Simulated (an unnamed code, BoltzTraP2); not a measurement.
# AgBr: band edges, effective masses and transport

How do electrons and holes move in AgBr? Find the band edges, their curvature and the transport coefficients against doping.

Calculated with the unnamed code; DFT PBEsol+D3(BJ), scalar-relativistic, plane waves, PAW.

The database entry behind the starting cell lists a pressure of 9.0 GPa, so it need not match the best structure at ambient conditions.

### Step 1. Starting point

Symmetry: P2_1/m, No. 11, monoclinic system. Conventional cell: a = 3.791 Å, b = 3.984 Å, c = 5.496 Å, α = 90.00°, β = 97.05°, γ = 90.00°. Nearest to Ag lie 6 Br at 2.59 to 3.00 Å. Br has 6 Ag at 2.59 to 3.00 Å nearest. Farther neighbours and most contacts between anions are not listed.

### Step 2. A first look on a coarse mesh

A coarse mesh with broad smearing shows cheaply whether there is a gap and how far the cell is from rest. The later settings follow from it.

input.yaml reads:

```yaml
crystal:
  lattice:
    - [3.791, 0.0, 0.0]
    - [0.0, 3.984, 0.0]
    - [-0.674554, 0.0, 5.454447]
  atoms:
    - { symbol: Ag, position: [0.161, 0.25, 0.216] }
    - { symbol: Ag, position: [0.839, 0.75, 0.784] }
    - { symbol: Br, position: [0.291, 0.25, 0.689] }
    - { symbol: Br, position: [0.709, 0.75, 0.311] }
kpoints:
  mp_grid: { grid: [6, 4, 4] }
hamiltonian:
  xc: pbesol
  dispersion: d3bj
scf:
  occupations: { method: gaussian, width: 0.1 }
output:
  forces: true
  stress: true
  eigenvalues: true
```

Launch:

```bash
dft run input.yaml --threads 2 --pin off --max-ram 5120MiB --backend cpu --events-out ev --progress --plain --runs-dir out
```

Numbers of over 12 decimals in the logs are rounded to 6 here.

The program printed:

```text
Engine: dft, x86_64-unknown-linux-gnu
Pseudopotentials: kind: paw
Pseudopotential: Ag, paw, valence charge 19, recommended cutoff 420 eV (normal), Ag.paw
Pseudopotential: Br, paw, valence charge 7, recommended cutoff 420 eV (normal), Br.paw
Functional definition: PBEsol
  exchange = pbesol_x
  correlation = pbesol_c
Crystal: 4 atoms, lattice volume = 82.380 Å³
Basis set: ecut = 420 eV, 1627 PW (Γ), exchange–correlation on 54×54×80 points (8 copies of the dense FFT grid, shifted against one another)
Bands: 32, of which v1, the nominal top of the filled ones, is band 26 counted from 1 (25 counted from 0)
Symmetry: 4 space group operations
Space group: P21/m (ITA 11), of the structure as read, at distance tolerance 4.4e-5 Å
k-points: 42 of 96
Non-local potential: Ag, projectors of the file, l = 0: 3, l = 1: 2, l = 2: 2, l = 3: 1
Non-local potential: Br, projectors of the file, l = 0: 2, l = 1: 2, l = 2: 2
PAW form: soft (Blöchl's): semilocal exchange-correlation on the pseudo side does not see the compensation charge
PAW frozen core: Ag, regenerated for the run's functional, and the local potential with it (the file was generated under x = pbe(κ = 0.804, μ = 0.219515), c = pbe(β = 0.066725))
PAW frozen core: Br, regenerated for the run's functional, and the local potential with it (the file was generated under x = pbe(κ = 0.804, μ = 0.219515), c = pbe(β = 0.066725))
PAW one-centre angular grid: Ag, 590 points (default); XC on 64 Gauss nodes
PAW one-centre angular grid: Br, 110 points (default); XC on 64 Gauss nodes
Initial density: superposition of atomic densities (neutral atoms: chi_scale 0, normalization atom), corrected by the library's trained network
Initial wavefunctions: pseudopotential atomic-orbital guess
Functional: x = pbesol(κ = 0.804, μ = 0.123457), c = pbesol(β = 0.046)
SCF iter   1: F=—  HF=-20519.435693 eV  |F-HF|=—  |Δ(HF+E_count)|=         —  Δρ=6.51e-3  dr2=3.46e-2  ethr=1.77e-3  ⟨swp⟩=6.3  Hψ=5557  notcnv=0
preconditioner: auto → Resta (q_TF=auto, 2.527 Å⁻¹)  ε∞=6.7  [insulator: Δε(μ)=0.335 eV  Ē_g=10.302 eV  σ=0.100 eV  W_gap=0.98  n_scr=24 (ndim 8)  ℏωp=24.5 eV  f_vac=0.000  D(μ)=0.03/eV (n_scr^D=0)  ε∞_Penn≈6.7]
SCF iter   2: F=—  HF=-20519.428200 eV  |F-HF|=—  |Δ(HF+E_count)|=   7.49e-3  Δρ=2.02e-3  dr2=3.52e-3  ethr=6.65e-5  ⟨swp⟩=2.3  Hψ=2551  notcnv=0
SCF iter   3: F=—  HF=-20519.427412 eV  |F-HF|=—  |Δ(HF+E_count)|=   7.88e-4  Δρ=8.67e-4  dr2=6.01e-4  ethr=6.78e-6  ⟨swp⟩=2.3  Hψ=2030  notcnv=0
automatic band count: iteration 3 solves 31 bands in place of 32: the levels show a gap, and the empty bands left out lie too high to hold charge; the band table lists the bands solved (type scf.n_extra_bands for more)
SCF iter   4: F=—  HF=-20519.427323 eV  |F-HF|=—  |Δ(HF+E_count)|=   8.98e-5  Δρ=1.67e-4  dr2=1.49e-5  ethr=1.16e-6  ⟨swp⟩=2.2  Hψ=2004  notcnv=0
SCF iter   5: F=—  HF=-20519.427350 eV  |F-HF|=—  |Δ(HF+E_count)|=   2.70e-5  Δρ=3.25e-5  dr2=9.29e-7  ethr=2.87e-8  ⟨swp⟩=2.3  Hψ=2130  notcnv=0
SCF iter   6: F=-20519.427350 eV  HF=-20519.427350 eV  |F-HF|=2.17e-8  |Δ(HF+E_count)|=   4.66e-7  Δρ=6.92e-6  dr2=4.03e-8  ethr=1.92e-10  ⟨swp⟩=8.8  Hψ=6656  notcnv=0
SCF 1 converged in 6 iterations: F = -20519.427350 eV  dr2 = 4.03e-8
  greatest PAW one-centre occupation: 1.001 electrons in one spin orbital (limit 2), on the Ag atom at site 1 (counted from 0), in its partial waves of l = 0
SCF converged after 6 iterations
Free energy (F): -20519.427350 eV
Harris-Foulkes:  -20519.427350 eV  (|F-HF|=2.17e-8)
Internal energy: -20519.427296 eV  (E = F + TS)
E sigma→0 (E₀):  -20519.427323 eV
Entropy (-TS):   -0.000054 eV (-0.013 meV/atom)
Fermi energy:    10.523902 eV
--- Per-component energies (eV) ---
  E_band       = -636.171370
  E_kinetic    = 1327.226969
  E_local      = -6274.581173  (includes V_loc(G=0)·N_el)
  E_nonlocal   = 313.340651
  E_hartree    = 2763.644976
  E_xc         = -889.213943
  E_vxc        = -674.962822  (∫ρ·V_xc dr)
  E_paw        = -12080.880360  (= ΣΔE_a)
  E_vpaw       = -854.491250  (= ΣTr[D̂ρ^β])
  E_aug_tail   = 0.000582  (compensation charges beyond the density's cutoff)
  E_ewald      = -5678.326688
  E_disp       = -1.468331  (pairwise vdW)
  E_core_change = 0.830019  (= ΣΔE_core)
  E_smearing   = -0.000054  (= −TS)
  E_closure    = -0.000000  (closes the sum)
  Σ components = -20519.427350   (vs F -20519.427350, Δ=0.00e0)
--- Forces (eV/Å), atoms counted from 1 ---
  atom   1  Ag     0.11613411     0.00000000    -0.99546650
  atom   2  Ag    -0.11613411     0.00000000     0.99546650
  atom   3  Br     0.20658682     0.00000000     1.62686197
  atom   4  Br    -0.20658682     0.00000000    -1.62686197
  max |Σ_I F_I| component: 0.00e0 eV/Å
--- Stress (GPa, compression-positive) ---
        3.491628       0.000000       0.231775
        0.000000       3.259015       0.000000
        0.231775       0.000000       5.056978
  P = ⅓ Tr σ = 3.9359 GPa (39.359 kbar)
--- Band table (eV; the first three rows and the last of 42) ---
  k-point 0: bands = [... 22 lower, 7.9170, 8.3357, 8.6809, 8.7599, 10.7022, 12.9473, 16.7594, 19.2828, ... 1 higher]
  k-point 1: bands = [... 22 lower, 8.2728, 8.6154, 8.6814, 8.8374, 11.6645, 13.5408, 16.8750, 17.6720, ... 1 higher]
  k-point 2: bands = [... 22 lower, 8.2757, 8.5534, 8.6967, 9.0168, 13.6935, 14.2245, 15.1079, 17.0224, ... 1 higher]
  k-point 41: bands = [... 22 lower, 8.1514, 8.1514, 8.6662, 8.6662, 14.0963, 14.0963, 17.1511, 17.1511, ... 1 higher]
```

It took 1.7 s on 2 threads of Intel Xeon Platinum 8488C (Sapphire Rapids), shared host; peak memory 0.41 GiB; 3.2 s of CPU time.

The column dr2 measures how far the density is from self-consistency, as an energy; F and HF (Harris–Foulkes) agree once it is small.

A gap read on the k-mesh alone can miss the band edges.

This step gave:

```yaml
free_energy: -20519.4274 eV
pressure: 3.936 GPa
energy_per_atom: -5129.8568 eV
volume_per_atom: 20.60 Å³
vbm_k: 0.3333, 0.25, -0.5
cbm_k: 0, 0, 0
gap_on_the_ground_state_mesh: 0.3929 eV
direct_gap_on_the_ground_state_mesh: 1.942 eV
```

Force by atom:

```tsv
atom	x (eV/Å)	y (eV/Å)	z (eV/Å)	size
Ag1	0.12	0.00	-1.00	1.00
Ag2	-0.12	0.00	1.00	1.00
Br3	0.21	0.00	1.63	1.64
Br4	-0.21	0.00	-1.63	1.64
```

The cell starts compressed (3.9 GPa), and the mesh shows a gap of 0.39 eV.

### Step 3. Rough relaxation

The start is far from rest, so a rough relaxation on the coarse mesh comes first.

Edit input.yaml of step 2 so:

```diff
@@ -11,3 +11,3 @@
 kpoints:
-  mp_grid: { grid: [6, 4, 4] }
+  mp_grid: { grid: [6, 6, 4] }
 hamiltonian:
@@ -21 +21,6 @@
   eigenvalues: true
+relax:
+  adjacent_minimum: "off"
+  f_tol: 0.05
+  max_steps: 80
+  cell: { stress_tol: 0.5 }
```

The program printed:

```text
[...]
Crystal: 4 atoms, lattice volume = 82.380 Å³
Basis set: ecut = 420 eV, 1627 PW (Γ), exchange–correlation on 54×54×80 points (8 copies of the dense FFT grid, shifted against one another)
Bands: 32, of which v1, the nominal top of the filled ones, is band 26 counted from 1 (25 counted from 0)
Symmetry: 4 space group operations
[...]
k-points: 56 of 144
[...]
SCF iter   1: F=—  HF=-20519.442383 eV  |F-HF|=—  |Δ(HF+E_count)|=         —  Δρ=6.54e-3  dr2=3.52e-2  ethr=1.77e-3  ⟨swp⟩=6.3  Hψ=7430  notcnv=0
[...]
SCF iter   6: F=-20519.433949 eV  HF=-20519.433949 eV  |F-HF|=2.22e-8  |Δ(HF+E_count)|=   4.89e-7  Δρ=6.99e-6  dr2=4.11e-8  ethr=1.92e-10  ⟨swp⟩=9.5  Hψ=9339  notcnv=0
SCF 1 converged in 6 iterations: F = -20519.433949 eV  dr2 = 4.11e-8
[...]
relax step   1: F+E_penalty+E_count = -20519.43394886 eV  Δ(F+E_penalty+E_count) = +0.000e0 eV  max|allowed force component| = 1.632e0 eV/Å  Δτ_max = 0.0000 Å  P = +3.909 GPa  Ω = 82.380 Å³  (6 SCF iters, dr2 threshold 1.00e-7 eV, accepted)
Crystal: 4 atoms, lattice volume = 84.131 Å³
Basis set: ecut = 420 eV, 1657 PW (Γ), exchange–correlation on 54×54×80 points (8 copies of the dense FFT grid, shifted against one another)
[...]
iter 1 solved again at ethr=7.41e-5 eV; its pass at ethr=3.10e-3 eV (dr2=3.85e-2 eV) is discarded
[...]
SCF iter   6: F=-20519.834675 eV  HF=-20519.834675 eV  |F-HF|=5.62e-8  |Δ(HF+E_count)|=   2.88e-6  Δρ=1.41e-5  dr2=1.54e-7  ethr=7.69e-10  ⟨swp⟩=5.8  Hψ=9341  notcnv=0
SCF 2 converged in 6 iterations: F = -20519.834675 eV  dr2 = 1.54e-7
relax step   2: F+E_penalty+E_count = -20519.83467500 eV  Δ(F+E_penalty+E_count) = -4.007e-1 eV  max|allowed force component| = 1.474e-1 eV/Å  Δτ_max = 0.1946 Å  P = +0.827 GPa  Ω = 84.131 Å³  energy of the carried Pulay correction = -3.764e-4 eV  (6 SCF iters, dr2 threshold 4.00e-7 eV, accepted)
Crystal: 4 atoms, lattice volume = 86.305 Å³
Basis set: ecut = 420 eV, 1689 PW (Γ), exchange–correlation on 54×54×80 points (8 copies of the dense FFT grid, shifted against one another)
[...]
SCF iter   6: F=-20519.847980 eV  HF=-20519.847980 eV  |F-HF|=7.70e-9  |Δ(HF+E_count)|=   3.40e-7  Δρ=3.60e-6  dr2=1.21e-8  ethr=7.69e-10  ⟨swp⟩=6.6  Hψ=7815  notcnv=0
SCF 3 converged in 6 iterations: F = -20519.847980 eV  dr2 = 1.21e-8
relax step   3: F+E_penalty+E_count = -20519.84797973 eV  Δ(F+E_penalty+E_count) = -1.330e-2 eV  max|allowed force component| = 5.613e-2 eV/Å  Δτ_max = 0.0316 Å  P = -1.030 GPa  Ω = 86.305 Å³  energy of the carried Pulay correction = -8.330e-4 eV  (6 SCF iters, dr2 threshold 4.00e-7 eV, accepted)
[...]
relax step   4: F+E_penalty+E_count = -20519.85482130 eV  Δ(F+E_penalty+E_count) = -6.842e-3 eV  max|allowed force component| = 4.251e-2 eV/Å  Δτ_max = 0.0186 Å  P = -0.328 GPa  Ω = 85.186 Å³  energy of the carried Pulay correction = -5.994e-4 eV  (5 SCF iters, dr2 threshold 4.00e-7 eV, accepted)
[...]
relax step   5: F+E_penalty+E_count = -20519.85953348 eV  Δ(F+E_penalty+E_count) = -4.712e-3 eV  max|allowed force component| = 3.318e-2 eV/Å  Δτ_max = 0.0429 Å  P = +0.192 GPa  Ω = 84.123 Å³  energy of the carried Pulay correction = -3.746e-4 eV  (6 SCF iters, dr2 threshold 4.00e-7 eV, accepted)
[...]
SCF iter   4: F=-20519.859744 eV  HF=-20519.859744 eV  |F-HF|=1.22e-9  |Δ(HF+E_count)|=   2.21e-8  Δρ=1.30e-6  dr2=1.79e-9  ethr=7.69e-12  ⟨swp⟩=7.1  Hψ=8425  notcnv=0
SCF 6 converged in 4 iterations: F = -20519.859744 eV  dr2 = 1.79e-9
relax step   6: F+E_penalty+E_count = -20519.85974429 eV  Δ(F+E_penalty+E_count) = -2.108e-4 eV  max|allowed force component| = 3.315e-2 eV/Å  Δτ_max = 0.0000 Å  P = +0.186 GPa  Ω = 84.123 Å³  stress off target by 3.68e-1 GPa  SCF on the basis re-selected at this cell (its energy is not comparable with the rows above)  (4 SCF iters)
basis re-selected at this cell: Δ(F+E_penalty+E_count) = -2.108e-4 eV, ΔP = -0.006 GPa vs the last step (what re-selecting the basis moved, of the pressure what is left beyond the Pulay correction that the steps carried, after the strain that the cell walked since its last selection, with what the two solves' SCF thresholds leave and, on support functions, any second-order correction that the steps lacked; it is no m [...]
SCF converged after 4 iterations
Free energy (F): -20519.859744 eV
[...]
Internal energy: -20519.859744 eV  (E = F + TS)
E sigma→0 (E₀):  -20519.859744 eV
Entropy (-TS):   -0.000001 eV (-0.000 meV/atom)
Fermi energy:    10.074969 eV
[...]
--- Forces (eV/Å), atoms counted from 1 ---
  atom   1  Ag    -0.01251436     0.00000000     0.00443195
  atom   2  Ag     0.01251436    -0.00000000    -0.00443195
  atom   3  Br    -0.01133781    -0.00000000    -0.03315228
  atom   4  Br     0.01133781     0.00000000     0.03315228
  max |Σ_I F_I| component: 1.73e-18 eV/Å
--- Stress (GPa, compression-positive) ---
        0.099806       0.000000      -0.095652
        0.000000       0.125141      -0.000000
       -0.095653      -0.000000       0.334110
  P = ⅓ Tr σ = 0.1864 GPa (1.864 kbar)
--- Band table (eV; the first three rows and the last of 56) ---
  k-point 0: bands = [... 22 lower, 7.9369, 7.9638, 8.4687, 8.4988, 10.3387, 12.1025, 16.6449, 18.0399, ... 2 higher]
  k-point 1: bands = [... 22 lower, 7.7326, 7.9322, 8.5130, 8.5348, 11.5735, 12.5924, 16.7304, 17.4113, ... 2 higher]
  k-point 2: bands = [... 22 lower, 7.5580, 7.9757, 8.4610, 8.5368, 12.7935, 13.7241, 15.5436, 16.9566, ... 2 higher]
  k-point 55: bands = [... 22 lower, 7.6291, 7.6291, 8.4522, 8.4522, 13.3090, 13.3090, 16.8161, 16.8161, ... 2 higher]
--- Relaxed structure (5 steps of the walk, 5 accepted, 1 SCFs on fresh bases) ---
  F+E_penalty+E_count = -20519.85974429 eV   max|allowed force component| = 3.315e-2 eV/Å   (the final SCF, on the basis selected at the relaxed cell)
  cell:  # Å, volume = 84.1226 Å³
    - [3.961272, 0.0, -0.073378]
    - [0.0, 3.921139, 0.0]
    - [-0.810427, 0.0, 5.430852]
  atoms:
    - { symbol: Ag, position: [0.149535, 0.250000, 0.192621] }
    - { symbol: Ag, position: [0.850465, 0.750000, 0.807379] }
    - { symbol: Br, position: [0.315950, 0.250000, 0.724207] }
    - { symbol: Br, position: [0.684050, 0.750000, 0.275793] }
```

The job ended after 15 s (2 threads; peak memory 0.46 GiB).

Relaxation path:

```tsv
step	energy less that of the first step (eV)	largest force component (eV/Å)	pressure (GPa)	volume (Å³)
1	0.0000	1.6317	3.91	82.38
2	-0.4007	0.1474	0.83	84.13
3	-0.4140	0.0561	-1.03	86.30
4	-0.4209	0.0425	-0.33	85.19
5	-0.4256	0.0332	0.19	84.12
6*	-0.4258	0.0332	0.19	84.12
```

Relaxation steps marked * repeat the geometry before them on a plane-wave basis chosen anew for their cell, so energy and pressure can jump there.

The run keeps the 4 symmetry operations that it works with, so distortions that break them were not tested.

```tsv
cell as run	before	after	change
a (Å)	3.791	3.962	+4.5 %
b (Å)	3.984	3.921	-1.6 %
c (Å)	5.496	5.491	-0.1 %
β (°)	97.05	99.55	+2.6 %
volume (Å³/atom)	20.60	21.03	+2.1 %
```

The atoms that moved most (Å, as changes of fractional coordinates times the final cell):

```tsv
atom	dx	dy	dz	length
Br4	-0.070	0.000	-0.189	0.202
Br3	0.070	0.000	0.189	0.202
Ag2	0.026	0.000	0.126	0.129
Ag1	-0.026	0.000	-0.126	0.129
```

The relaxed structure:

```cif
data_structure
_symmetry_space_group_name_H-M 'P 1'
_symmetry_Int_Tables_number 1
_cell_length_a 3.9620
_cell_length_b 3.9211
_cell_length_c 5.4910
_cell_angle_alpha 90.000
_cell_angle_beta 99.549
_cell_angle_gamma 90.000
_cell_volume 84.12
loop_
_atom_site_label
_atom_site_type_symbol
_atom_site_fract_x
_atom_site_fract_y
_atom_site_fract_z
_atom_site_occupancy
Ag1 Ag 0.14954 0.25000 0.19262 1
Ag2 Ag 0.85046 0.75000 0.80738 1
Br3 Br 0.31595 0.25000 0.72421 1
Br4 Br 0.68405 0.75000 0.27579 1
```

Numbers from this step:

| Property | Result |
| --- | --- |
| free energy | -20519.8597 eV |
| pressure | 0.1864 GPa |
| energy per atom | -5129.9649 eV |
| volume per atom | 21.03 Å³ |
| VBM k | -0.5, 0, -0.5 |
| gap on the ground-state mesh | 0.5286 eV |
| direct gap on the ground-state mesh | 1.840 eV |

The relaxation ends with a largest force component of 0.033 eV/Å and a pressure of 0.19 GPa.

### Step 4. Relaxation

Gaps and masses hang on the geometry, which is therefore relaxed at this level first.

input.yaml reads:

```yaml
crystal:
  lattice:
    - [3.9612721777, 0.0, -0.0733782167]
    - [0.0, 3.9211391557, 0.0]
    - [-0.8104272188, 0.0, 5.4308523874]
  atoms:
    - { symbol: Ag, position: [0.1495354492, 0.25, 0.1926214629] }
    - { symbol: Ag, position: [0.8504645508, 0.75, 0.8073785371] }
    - { symbol: Br, position: [0.315949772, 0.25, 0.7242068097] }
    - { symbol: Br, position: [0.684050228, 0.75, 0.2757931903] }
kpoints:
  mp_grid: { grid: [10, 10, 8] }
hamiltonian:
  xc: pbesol
  dispersion: d3bj
scf:
  occupations: { method: gaussian, width: 0.02 }
output:
  forces: true
  stress: true
  eigenvalues: true
relax:
  adjacent_minimum: "off"
  f_tol: 0.005
  max_steps: 80
  cell: { stress_tol: 0.05 }
```

The program printed:

```text
[...]
Crystal: 4 atoms, lattice volume = 84.123 Å³
Basis set: ecut = 420 eV, 1661 PW (Γ), exchange–correlation on 54×54×80 points (8 copies of the dense FFT grid, shifted against one another)
Bands: 32, of which v1, the nominal top of the filled ones, is band 26 counted from 1 (25 counted from 0)
Symmetry: 4 space group operations
[...]
k-points: 252 of 800
[...]
cell:  # Å, volume = 84.2851 Å³
    - [3.945456, 0, -0.084999]
    - [0, 3.923559, 5.372878397391269e-19]
    - [-0.822538, 7.441538877615579e-19, 5.462413]
  atoms:
    - { symbol: Ag, position: [0.148682, 0.250000, 0.191113] }
    - { symbol: Ag, position: [0.851318, 0.750000, 0.808887] }
    - { symbol: Br, position: [0.315262, 0.250000, 0.723088] }
    - { symbol: Br, position: [0.684738, 0.750000, 0.276912] }
[key lines of the parts left out:]
SCF converged after 5 iterations
Free energy (F): -20519.861468 eV
Fermi energy:    10.034458 eV
P = ⅓ Tr σ = -0.0044 GPa (-0.044 kbar)
```

The job ended after 62 s (2 threads; peak memory 0.76 GiB; 2 min of CPU time).

The steps of the relaxation:

```tsv
step	energy less that of the first step (eV)	largest force component (eV/Å)	pressure (GPa)	volume (Å³)
1	0.0000	0.0328	0.18	84.12
2	0.0001	0.0491	-0.13	84.48
3	-0.0005	0.0044	0.02	84.31
4	-0.0006	0.0059	0.05	84.22
5	-0.0007	0.0010	0.00	84.29
6*	-0.0007	0.0009	0.00	84.29
```

Relaxation steps marked * repeat the geometry before them on a plane-wave basis chosen anew for their cell, so energy and pressure can jump there. Relaxation step 2 was tried and not accepted.

Forces are held to the 4 operations that the run works with; a distortion that breaks them can't arise in this run.

```tsv
cell as run	before	after	change
a (Å)	3.962	3.946	-0.4 %
b (Å)	3.921	3.924	+0.1 %
c (Å)	5.491	5.524	+0.6 %
β (°)	99.55	99.80	+0.2 %
volume (Å³/atom)	21.03	21.07	+0.2 %
```

Final coordinates:

```xyz
4
Lattice="3.9455 0.0000 -0.0850 0.0000 3.9236 0.0000 -0.8225 0.0000 5.4624" Properties=species:S:1:pos:R:3 pbc="T T T"
Ag    0.4294    0.9809    1.0313
Ag    2.6935    2.9427    4.3461
Br    0.6491    0.9809    3.9230
Br    2.4738    2.9427    1.4544
```

This step gave:

```yaml
free_energy: -20519.8615 eV
pressure: -0.004436 GPa
energy_per_atom: -5129.9654 eV
volume_per_atom: 21.07 Å³
gap_on_the_ground_state_mesh: 0.5179 eV
direct_gap_on_the_ground_state_mesh: 1.814 eV
```

### Step 5. Tight relaxation

The runs that follow take small differences, which need a base closer to rest than an ordinary relaxation gives.

input.yaml, the sections that differ from step 4:

```yaml
crystal:
  lattice:
    - [3.9454559984, 0.0, -0.0849985795]
    - [0.0, 3.923558885, 0.0]
    - [-0.8225381625, 0.0, 5.4624130947]
  atoms:
    - { symbol: Ag, position: [0.1486820177, 0.25, 0.1911130339] }
    - { symbol: Ag, position: [0.8513179823, 0.75, 0.8088869661] }
    - { symbol: Br, position: [0.3152621804, 0.25, 0.7230877069] }
    - { symbol: Br, position: [0.6847378196, 0.75, 0.2769122931] }
scf:
  occupations: { method: fixed }
relax:
  adjacent_minimum: "off"
  f_tol: 0.001
  max_steps: 60
  cell: { stress_tol: 0.01 }
# kpoints, hamiltonian, output: as in step 4
```

The program printed:

```text
[...]
Crystal: 4 atoms, lattice volume = 84.285 Å³
Basis set: ecut = 420 eV, 1661 PW (Γ), exchange–correlation on 54×54×80 points (8 copies of the dense FFT grid, shifted against one another)
Bands: 32, of which v1, the nominal top of the filled ones, is band 26 counted from 1 (25 counted from 0)
Symmetry: 4 space group operations
[...]
k-points: 252 of 800
[...]
--- Relaxed structure (4 steps of the walk, 4 accepted, 1 SCFs on fresh bases) ---
[...]
cell:  # Å, volume = 84.2787 Å³
    - [3.948350, 0.0, -0.085596]
    - [0.0, 3.921405, 0.0]
    - [-0.823996, 0.0, 5.461143]
  atoms:
    - { symbol: Ag, position: [0.148685, 0.250000, 0.191249] }
    - { symbol: Ag, position: [0.851315, 0.750000, 0.808751] }
    - { symbol: Br, position: [0.315314, 0.250000, 0.723148] }
    - { symbol: Br, position: [0.684686, 0.750000, 0.276852] }
[key lines of the parts left out:]
SCF converged after 5 iterations
Free energy (F): -20519.861472 eV
Fermi energy:    9.775888 eV
P = ⅓ Tr σ = -0.0033 GPa (-0.033 kbar)
```

It took 51 s on 2 threads; peak memory 0.76 GiB.

Little changed from the start: no atom moved by 0.005 Å and no cell edge by 0.1 %.

Numbers from this step:

```yaml
pressure: -0.003273 GPa
gap_on_the_ground_state_mesh: 0.5177 eV
direct_gap_on_the_ground_state_mesh: 1.813 eV
```

(Part 1 of 3 ends here.)

[Launcher and loader lines and one remark on files are left out of these logs.]

[Logs are printed without paths, hosts, clocks, repeated set-up lines and the standing remarks that a program may print on its own settings, such as how far it seeks lower states.]

[Hosts, paths, dates, database ids (printed as entryN), source tags and the programs' standing remarks are cut or masked in the printed files.]
